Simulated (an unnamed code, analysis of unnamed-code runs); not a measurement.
# TaAlO4 (C2/m), nudged elastic band: V_O hop (2.6 Å) (q = +2), part 2 of 3

How high is the barrier when O changes place in TaAlO4 (C2/m)? The case: V_O hop (2.6 Å), charge +2, in a cell of 48 host atoms with 1 O taken out.

unnamed code; plane-wave PAW DFT, LDA; nudged elastic band between two relaxed defect structures at fixed charge in a uniform background.

So far: Set-up; Relaxation of the start point, charge +2.

### 3. Relaxation of the end point, charge +2

Level of this step: plane-wave PAW DFT, LDA; relaxation of all atoms of a defect supercell at fixed charge in a uniform background (unnamed code).

The end point is relaxed in the same cell and settings, so that the two energies compare.

The input, qp2.end/input.yaml:

```yaml
crystal:
  lattice:
    - [-1.95138912, 3.74990732, 6.0985647]
    - [10.10038375, 0.0, 6.10059767]
    - [12.05177288, 3.74990732, 0.00203297]
  atoms:
    - { symbol: Ta, position: [0.06302152, 0.16895866, 0.43697848] }
    - { symbol: Ta, position: [0.06302152, 0.16895866, 0.93697848] }
    - { symbol: Ta, position: [0.56302152, 0.66895866, 0.43697848] }
[... 6 atom lines left out ...]
    - { symbol: Al, position: [0.31007227, 0.51089678, 0.68992773] }
[... 2 atom lines left out ...]
    - { symbol: Al, position: [0.18992773, 0.98910322, 0.31007227] }
[... 2 atom lines left out ...]
    - { symbol: Al, position: [0.68992773, 0.48910322, 0.81007227] }
    - { symbol: O, position: [0.27995597, 0.92200693, 0.22004403] }
[... 2 atom lines left out ...]
    - { symbol: O, position: [0.77995597, 0.42200693, 0.72004403] }
[... 1 atom line left out ...]
    - { symbol: O, position: [0.22004403, 0.57799307, 0.77995597] }
[... 3 atom lines left out ...]
    - { symbol: O, position: [0.439673, 0.702236, 0.560327] }
[... 4 atom lines left out ...]
    - { symbol: O, position: [0.59589983, 0.53807985, 0.40410017] }
[... 6 atom lines left out ...]
    - { symbol: O, position: [0.19247512, 0.33383361, 0.80752488] }
[... 2 atom lines left out ...]
    - { symbol: O, position: [0.06023121, 0.79760417, 0.43976879] }
[... 2 atom lines left out ...]
    - { symbol: O, position: [0.56023121, 0.29760417, 0.93976879] }
[... 2 atom lines left out ...]
    - { symbol: O, position: [0.93976879, 0.20239583, 0.56023121] }
total_charge: 2
basis:
  ecutwfc: 420
  xc_grid: 2
hamiltonian:
  xc: lda
kpoints:
  mp_grid: { grid: [1, 1, 1] }
scf:
  occupations: { method: fixed }
  max_iter: 60
output:
  forces: true
relax:
  f_tol: 0.015
  max_steps: 70
  random_displacement: { amplitude: 0.03, seed: 578 }
```

Started as:

```
$ dft run input.yaml --threads 4 --pin off --max-ram 7536MiB --backend cpu --events-out ev --progress --plain --runs-dir out
```

Numbers of over 12 decimals in the logs are rounded to 6 here.

Output:

```text
[...]
Crystal: 47 atoms, lattice volume = 551.255 Å³
Basis set: ecut = 420 eV, 10815 PW (Γ), exchange–correlation on 100×160×180 points (8 copies of the dense FFT grid, shifted against one another)
Bands: 203, of which v1, the nominal top of the filled ones, is band 156 counted from 1 (155 counted from 0)
Symmetry: 1 space group operations
k-points: 1
[...]
SCF iter   1: F=—  HF=-98856.286256 eV  |F-HF|=—  |Δ(HF+E_count)|=         —  Δρ=1.84e-2  dr2=6.82e0  ethr=1.77e-3  ⟨swp⟩=6.0  Hψ=735  notcnv=0  defer=45
[...]
SCF iter  10: F=-98854.169854 eV  HF=-98854.169855 eV  |F-HF|=1.14e-6  |Δ(HF+E_count)|=   7.41e-7  Δρ=1.82e-5  dr2=2.58e-6  ethr=1.80e-9  ⟨swp⟩=4.0  Hψ=629  notcnv=0
SCF 1 converged in 10 iterations: F = -98854.169854 eV  dr2 = 2.58e-6
[...]
max |Σ_I F_I| component: 6.63e-5 eV/Å
--- Relaxed structure (8 steps of the walk, 8 accepted, 0 SCFs on fresh bases) ---
  F+E_penalty+E_count = -98856.71451099 eV   max|allowed force component| = 8.077e-3 eV/Å
  atoms:
    - { symbol: Ta, position: [0.062352, 0.167860, 0.437560] }
    - { symbol: Ta, position: [0.072429, 0.175742, 0.927424] }
    - { symbol: Ta, position: [0.573753, 0.684840, 0.426105] }
[...]
- { symbol: Al, position: [0.300563, 0.520680, 0.699298] }
[...]
- { symbol: Al, position: [0.187941, 0.993028, 0.306103] }
[...]
- { symbol: Al, position: [0.693769, 0.487200, 0.811933] }
    - { symbol: O, position: [0.285983, 0.922519, 0.214739] }
[...]
- { symbol: O, position: [0.785128, 0.423388, 0.713865] }
[...]
- { symbol: O, position: [0.439121, 0.689481, 0.560747] }
    [... 4 atoms left out ...]
    - { symbol: O, position: [0.575718, 0.526221, 0.424090] }
    [... 9 atoms left out ...]
    - { symbol: O, position: [0.064515, 0.797460, 0.439726] }
    [... 2 atoms left out ...]
    - { symbol: O, position: [0.560134, 0.301839, 0.935352] }
    [... 3 atoms left out ...]
[key lines of the parts left out:]
SCF converged after 6 iterations
Free energy (F): -98856.714511 eV
Fermi energy:    6.504054 eV
```

Run time: 9.6 s. Hardware: 4 threads of AMD EPYC 9R45, shared host; peak memory 0.71 GiB.

Step by step:

```csv
step,energy less that of the first step (eV),largest force component (eV/Å)
1,0.0000,3.8557
2,-1.8331,1.5016
3,-2.3422,1.1256
4,-2.5174,0.5450
5,-2.5388,0.1197
6,-2.5439,0.0375
7,-2.5444,0.0355
8,-2.5447,0.0081
```

The atoms that moved most (Å, from the sites as typed, ahead of the random displacement, the mean shift of all atoms taken out):

| atom | dx | dy | dz | length |
| --- | --- | --- | --- | --- |
| O31 | 0.162 | 0.000 | -0.202 | 0.259 |
| Ta6 | -0.240 | 0.000 | -0.049 | 0.245 |
| O38 | -0.213 | 0.000 | 0.114 | 0.242 |
| Al10 | 0.231 | 0.000 | -0.005 | 0.231 |
| O35 | 0.158 | 0.000 | -0.022 | 0.159 |
| Ta3 | 0.009 | 0.000 | 0.156 | 0.156 |
| O43 | -0.043 | 0.000 | -0.144 | 0.150 |
| O26 | -0.122 | 0.000 | -0.088 | 0.150 |

Neighbours of O26 at the end:

```
atom  distance (Å)
Al10         1.889
Al13         1.984
Al16         1.984
 Ta3         2.088
 O17         2.458
 O20         2.458
 O44         2.496
 O41         2.496
```

Numbers from this step:

- free energy: -98856.7145 eV
- largest move from the ideal geometry of this structure, a common shift of the far atoms taken out: 0.2672 Å

The relaxation gained 2.545 eV and ended with a largest force component of 0.0081 eV/Å. The end lies 0.574 eV above the start.

(Part 2 of 3 ends here.)

[Logs are printed without paths, hosts, clocks, repeated set-up lines and the standing remarks that a program may print on its own settings, such as how far it seeks lower states.]

[Hosts, paths, dates, database ids (printed as entryN), source tags and the programs' standing remarks are cut or masked in the printed files.]
